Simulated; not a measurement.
## Void in Rb2H4Pd (98 atoms): a short ab initio trajectory

Aim: follow void in Rb2H4Pd (98 atoms) for a short time with forces from DFT, then look at structure and electrons in the last frame.

Program: an electronic-structure code. Level of theory: Kohn-Sham DFT, PBE, PAW (set soft_2), plane waves. Results are calculated unless marked as measured.

Most raw output is cut from this account.

## Step 1: The starting structure

The cell holds 98 atoms: 28 Rb, 56 H and 14 Pd. Cell: a = 11.654 Å, b = 11.654 Å, c = 16.990 Å, α = 90.0°, β = 90.0°, γ = 90.0°. It derives from Rb2H4Pd (P4_2/mnm, COD entry), repeated 2×2×2. P4_2/mnm (COD entry) Rb2H4Pd (cell 5.827, 5.827, 8.495, 90, 90, 90), 2 x 2 x 2 conventional cells, the 4 Rb, 8 H, 2 Pd nearest the centre removed; not relaxed, displaced by a Gaussian of 0.02 Å. Nearest the centre at fractional (0.520, 0.540, 0.507): Rb44 at 3.77 Å, Rb31 at 3.90 Å, Rb68 at 3.92 Å, Rb55 at 4.05 Å, H73 at 4.69 Å, H48 at 4.74 Å, H37 at 4.81 Å, H74 at 4.92 Å.

Before any run, some limits are plain. Only the Γ point is sampled, in a cell whose shortest periodic width is 12 Å.

## Step 2: Single point at the start

A single point comes first, to see the forces before anything moves.

input.yaml reads:

```yaml
crystal:
  lattice:
    - [11.654, 0.0, 0.0]
    - [0.0, 11.654, 0.0]
    - [0.0, 0.0, 16.99]
  atoms:
    - { symbol: Rb, position: [0.00128, 0.24726, 0.12611] }
    - { symbol: Rb, position: [0.00134, 0.25298, 0.37446] }
    - { symbol: Rb, position: [0.25251, 0.99611, 0.12547] }
    - { symbol: Rb, position: [0.24849, 0.00196, 0.37463], spin: 0.6 }
    - { symbol: H, position: [0.09745, 0.1008, 0.9978] }
    - { symbol: H, position: [0.40203, 0.398, 0.00056] }
    - { symbol: H, position: [0.14726, 0.35399, 0.24973] }
    - { symbol: H, position: [0.35082, 0.14734, 0.25091] }
    - { symbol: H, position: [0.99907, 0.00138, 0.09895] }
    - { symbol: H, position: [0.25372, 0.24932, 0.34736] }
    - { symbol: H, position: [0.25083, 0.24841, 0.152] }
    - { symbol: H, position: [0.99788, 0.99956, 0.40003] }
    - { symbol: Pd, position: [0.99982, 0.00301, 0.99735] }
    - { symbol: Pd, position: [0.24958, 0.24865, 0.24794] }
    - { symbol: Rb, position: [0.99805, 0.2503, 0.62574] }
    - { symbol: Rb, position: [0.99947, 0.24459, 0.87469] }
    - { symbol: Rb, position: [0.25035, 0.99684, 0.62629], spin: 0.6 }
    - { symbol: Rb, position: [0.25035, 0.00017, 0.87488] }
    - { symbol: H, position: [0.09956, 0.10093, 0.49973] }
    - { symbol: H, position: [0.14795, 0.34998, 0.75154] }
    - { symbol: H, position: [0.35151, 0.15026, 0.74745] }
    - { symbol: H, position: [0.99768, 0.99906, 0.59993] }
    - { symbol: H, position: [0.24828, 0.24949, 0.84847] }
    - { symbol: H, position: [0.25091, 0.24857, 0.65357] }
    - { symbol: H, position: [0.99966, 0.00054, 0.90203] }
    - { symbol: Pd, position: [0.00349, 0.00102, 0.49909] }
    - { symbol: Pd, position: [0.25042, 0.24999, 0.74986] }
    - { symbol: Rb, position: [0.99608, 0.74748, 0.12497] }
    - { symbol: Rb, position: [0.99915, 0.75009, 0.3745], spin: 0.6 }
    - { symbol: Rb, position: [0.25306, 0.50013, 0.12528] }
    - { symbol: Rb, position: [0.24972, 0.49805, 0.37498], spin: 0.6 }
    - { symbol: H, position: [0.10169, 0.60044, 0.99986] }
    - { symbol: H, position: [0.39756, 0.8952, 0.99995] }
    - { symbol: H, position: [0.14894, 0.85044, 0.24807] }
    - { symbol: H, position: [0.35352, 0.65115, 0.24823] }
    - { symbol: H, position: [0.00257, 0.501, 0.09966] }
    - { symbol: H, position: [0.2508, 0.74935, 0.34874] }
    - { symbol: H, position: [0.25242, 0.75083, 0.15053] }
    - { symbol: H, position: [0.99977, 0.50211, 0.40178] }
    - { symbol: Pd, position: [0.99755, 0.49942, 0.001] }
    - { symbol: Pd, position: [0.24863, 0.7523, 0.24886] }
    - { symbol: Rb, position: [0.00041, 0.75008, 0.62467], spin: 0.6 }
    - { symbol: Rb, position: [0.00055, 0.74919, 0.87434] }
    - { symbol: Rb, position: [0.24999, 0.50166, 0.62581], spin: 0.6 }
    - { symbol: Rb, position: [0.25204, 0.49862, 0.87619] }
    - { symbol: H, position: [0.09812, 0.60511, 0.50122] }
    - { symbol: H, position: [0.14671, 0.85118, 0.74789] }
    - { symbol: H, position: [0.35006, 0.64704, 0.74968] }
    - { symbol: H, position: [0.99775, 0.49868, 0.6012] }
    - { symbol: H, position: [0.25315, 0.75186, 0.85] }
    - { symbol: H, position: [0.99928, 0.49946, 0.90007] }
    - { symbol: Pd, position: [0.00129, 0.49983, 0.5009] }
    - { symbol: Pd, position: [0.25207, 0.74976, 0.74829], spin: 0.6 }
    - { symbol: Rb, position: [0.50124, 0.25109, 0.12617] }
    - { symbol: Rb, position: [0.50091, 0.25033, 0.37609], spin: 0.6 }
    - { symbol: Rb, position: [0.75295, 0.99927, 0.12625] }
    - { symbol: Rb, position: [0.74924, 0.99848, 0.3749], spin: 0.6 }
    - { symbol: H, position: [0.59989, 0.10277, 0.00127] }
    - { symbol: H, position: [0.90204, 0.40016, 0.99867] }
    - { symbol: H, position: [0.6465, 0.3496, 0.25151] }
    - { symbol: H, position: [0.84823, 0.14823, 0.24854] }
    - { symbol: H, position: [0.49916, 0.99849, 0.09932] }
    - { symbol: H, position: [0.75297, 0.2517, 0.34933] }
    - { symbol: H, position: [0.75343, 0.25017, 0.15102] }
    - { symbol: H, position: [0.49867, 0.00118, 0.39994] }
    - { symbol: Pd, position: [0.49811, 0.00212, 0.00127] }
    - { symbol: Pd, position: [0.75098, 0.24676, 0.24942] }
    - { symbol: Rb, position: [0.49835, 0.25131, 0.62509], spin: 0.6 }
    - { symbol: Rb, position: [0.49865, 0.24926, 0.87365] }
    - { symbol: Rb, position: [0.75176, 0.99912, 0.62402], spin: 0.6 }
    - { symbol: Rb, position: [0.74914, 0.99919, 0.87735] }
    - { symbol: H, position: [0.59957, 0.10272, 0.49901] }
    - { symbol: H, position: [0.89778, 0.40067, 0.50235] }
    - { symbol: H, position: [0.64936, 0.34868, 0.74999] }
    - { symbol: H, position: [0.84671, 0.14797, 0.75105] }
    - { symbol: H, position: [0.50138, 0.99964, 0.59801] }
    - { symbol: H, position: [0.74817, 0.25268, 0.84734] }
    - { symbol: H, position: [0.75157, 0.24873, 0.65265] }
    [... 14 atom lines left out ...]
    - { symbol: H, position: [0.8997, 0.89867, 0.499] }
    - { symbol: H, position: [0.64898, 0.85328, 0.75167] }
    - { symbol: H, position: [0.85066, 0.64491, 0.75033] }
    - { symbol: H, position: [0.75148, 0.74909, 0.84977] }
    - { symbol: H, position: [0.50194, 0.50171, 0.90102] }
    - { symbol: Pd, position: [0.75148, 0.75101, 0.75007], spin: 0.6 }
magnetization:
  spin_polarized: true
kpoints:
  mp_grid: { grid: [1, 1, 1] }
hamiltonian:
  xc: pbe
scf:
  occupations: { method: fermi_dirac, width: 0.025 }
  lower_state_search: "off"
output:
  forces: true
```

Run with:

```bash
dft run input.yaml --threads 4 --pin off --max-ram 8192MiB --backend cpu --events-out ev --progress --plain --runs-dir out
```

The job ended after 96 s (4 threads of Arm Neoverse V2, shared host; peak memory 4.5 GiB).

The program notes that starting moments were not kept.

Read from the output:

| Quantity | Value |
| --- | --- |
| free energy | -190011.0047 eV |
| free energy per atom | -1938.8878 eV/atom |
| SCF cycles | 30 |
| r.m.s. force component | 0.3101 eV/Å |
| longest force | 1.612 eV/Å |
| Fermi energy | 3.075 eV |
| absolute moment | 2.409 μB |

The r.m.s. force component of 0.31 eV/Å sets the starting point.

Neighbours are counted within 3.43 Å (H-Rb), 2.12 Å (H-Pd).

Length of the force by element and coordination:

```tsv
element	coordination	atoms	mean length of the force (eV/Å)	spread	least	most
H	all	56	0.379	0.282	0.0517	1.61
H	3	3	0.354	0.0809	0.288	0.468
H	4	14	0.338	0.136	0.104	0.569
H	5	39	0.396	0.325	0.0517	1.61
Pd	all	14	0.905	0.383	0.272	1.58
Pd	3	3	1.40	0.181	1.16	1.58
Pd	4	11	0.769	0.303	0.272	1.30
Rb	all	28	0.249	0.133	0.0334	0.532
Rb	5	1	0.293	0	0.293	0.293
Rb	6	5	0.393	0.110	0.262	0.532
Rb	7	4	0.343	0.0603	0.241	0.392
Rb	8	18	0.185	0.107	0.0334	0.361
```

## Step 3: Dynamics started at 300 K

A Nosé–Hoover thermostat steers the temperature while disturbing the dynamics little. The time step is 0.5 fs, short enough for the stretching of bonds to hydrogen.

input.yaml, as its differences from that of step 2:

```diff
@@ -18 +18,8 @@
   forces: true
+md:
+  timestep: 0.5
+  n_steps: 28
+  ensemble: nvt_nose_hoover
+  temperature: 300
+  initial_velocities: maxwell_boltzmann
+  seed: 5420
```

Wall time 22 min (4 threads); peak memory 4.6 GiB; 87 min of CPU time.

The program notes that it switched symmetry off.

The trajectory, sampled:

```tsv
time (fs)	T (K)	potential (meV/atom)	conserved (meV/atom)
0.0	300	0.0	0.00
1.0	296	0.5	0.00
2.0	289	1.3	0.01
3.0	282	2.3	0.01
3.5	279	2.7	0.01
4.5	272	3.6	0.00
5.5	264	4.6	0.00
6.5	256	5.6	0.00
7.5	249	6.6	0.01
8.5	245	7.1	0.01
9.5	246	7.0	0.01
10.5	249	6.6	0.00
11.0	250	6.4	-0.01
12.0	248	6.7	-0.01
13.0	241	7.6	0.00
14.0	234	8.6	0.01
```

Mean square displacement from the first frame to the last: Rb 0.0017 Å², H 0.056 Å², Pd 0.0015 Å².

Table of mean square displacement by time lag:

```tsv
time lag (fs)	H (Å²)	Pd (Å²)	Rb (Å²)
0.50	1.4e-4	2.4e-6	2.4e-6
1.00	5.4e-4	9.7e-6	9.6e-6
1.50	0.00121	2.2e-5	2.2e-5
2.00	0.00213	3.9e-5	3.9e-5
2.50	0.00329	6.1e-5	6.1e-5
3.00	0.00467	8.9e-5	8.8e-5
3.50	0.00625	1.2e-4	1.2e-4
4.00	0.00801	1.6e-4	1.6e-4
4.50	0.00993	2.0e-4	2.0e-4
5.00	0.0120	2.5e-4	2.5e-4
5.50	0.0141	3.0e-4	3.0e-4
6.00	0.0164	3.6e-4	3.5e-4
6.50	0.0187	4.2e-4	4.2e-4
7.00	0.0211	4.9e-4	4.8e-4
```

The drift taken off is the plain mean over atoms, not the centre of mass, so with hydrogen in the cell the heavy atoms' values at short lags are too large.

Over the second half of 14 fs the temperature averages 245 K with swings of 5 K r.m.s. The conserved energy stays within 0.021 meV/atom, peak to peak. From first frame to last H has the largest mean square displacement, 0.056 Å² at the end; the farthest move is 0.50 Å. The mean temperature of 245 K lies well off the 300 K of the input, so the thermostat hasn't yet brought the run to equilibrium. The run spans 0.01 ps, too short for its means to be equilibrium values.

## Step 4: Structure statistics late in the run

The g(r) is a mean over the second half; what follows it is taken at the last frame.

Bonds before and after, by the cutoffs listed below:

```tsv
pair	bonds before	bonds after	mean before (Å)	mean after (Å)	spread before (Å)	spread after (Å)
H-Rb	207	207	2.968	2.971	0.035	0.150
H-Pd	53	53	1.675	1.655	0.033	0.051
```

Density 2.83 g/cm³, 23.55 Å³ an atom.

Mean of 16 frames. g(r), total and by pair (bins of 0.2 Å):

```tsv
r (Å)	total	H-H	H-Rb	H-Pd	Rb-Rb	Rb-Pd	Pd-Pd
1.40	0.11	0.00	0.00	0.67	0.00	0.00	0.00
1.60	3.05	0.00	0.00	18.70	0.00	0.00	0.00
1.80	0.58	0.02	0.00	3.53	0.00	0.00	0.00
2.00	0.14	0.41	0.00	0.00	0.00	0.00	0.00
2.20	0.66	2.02	0.00	0.00	0.00	0.00	0.00
2.40	0.89	2.71	0.02	0.00	0.00	0.00	0.00
2.60	0.25	0.42	0.34	0.00	0.00	0.00	0.00
2.80	1.34	0.07	4.04	0.00	0.00	0.00	0.00
3.00	2.47	0.00	7.55	0.00	0.00	0.00	0.00
3.20	0.78	0.65	1.73	0.00	0.00	0.00	0.00
3.40	0.45	1.27	0.10	0.00	0.00	0.00	0.00
3.60	1.88	1.13	0.00	0.00	0.00	18.40	0.00
3.80	0.23	0.71	0.00	0.00	0.00	0.00	0.00
4.00	0.35	0.56	0.00	0.00	1.99	0.00	0.00
4.20	1.02	1.14	0.00	0.00	8.02	0.00	0.00
4.40	0.23	0.51	0.09	0.10	0.28	0.00	0.00
4.60	0.67	0.17	1.46	0.84	0.00	0.00	0.00
4.80	2.22	0.86	3.33	5.21	0.00	0.00	0.00
5.00	1.43	2.34	0.30	3.46	0.00	0.00	0.00
5.20	1.06	2.79	0.31	0.31	0.00	0.00	0.00
5.40	1.00	1.17	1.88	0.03	0.00	0.00	0.00
5.60	0.68	0.56	1.49	0.03	0.00	0.00	0.00
5.80	1.24	1.50	0.15	0.45	4.91	0.00	11.15
6.00	1.39	1.15	0.02	2.56	4.95	0.00	8.88
6.20	0.70	0.61	0.19	2.71	0.00	0.00	0.00
6.40	0.83	0.82	1.48	0.49	0.00	0.00	0.00
6.60	1.11	0.60	2.52	0.56	0.00	0.00	0.00
6.80	1.33	0.66	0.91	0.58	0.00	8.80	0.00
```

Bonds by pair of elements; cutoffs follow the first minimum of g(r), held within bounds set by covalent radii, and pairs that aren't listed don't count as bonded:

```tsv
pair A-B	cutoff (Å)	bonds	mean length (Å)	spread (Å)	shortest (Å)	B about A	A about B
H-Rb	3.64	207	2.97	0.15	2.46	3.70	7.39
H-Pd	2.17	53	1.66	0.051	1.55	0.946	3.79
```

How many atoms have how many bonded neighbours:

```tsv
element	mean	3	4	5	6	7	8
H	4.64	3	14	39	0	0	0
Pd	3.79	3	11	0	0	0	0
Rb	7.39	0	0	1	5	4	18
```

Bond angles (no mean is given where the spread exceeds 20°):

```tsv
angle	count	mean (°)	spread (°)
H-Rb-H	673	-	-
Rb-H-Rb	286	-	-
Pd-H-Rb	197	98.4	5.6
H-Pd-H	75	-	-
```

For some of the pairs, g(r) has its first main peak near 2.32 Å (H-H), 2.97 Å (H-Rb), 1.65 Å (H-Pd), 4.16 Å (Rb-Rb) and 3.60 Å (Rb-Pd). Counting bonds as in the table, 70 % of H atoms have 5, 79 % of Pd atoms have 4 and 64 % of Rb atoms have 8 bonded neighbours.

(Continued in part 2 of 2.)

[Logs are printed without paths, hosts, clocks, repeated set-up lines and the standing remarks that a program may print on its own settings, such as how far it seeks lower states.]

[Hosts, paths, dates, database ids (printed as entryN), source tags and the programs' standing remarks are cut or masked in the printed files.]
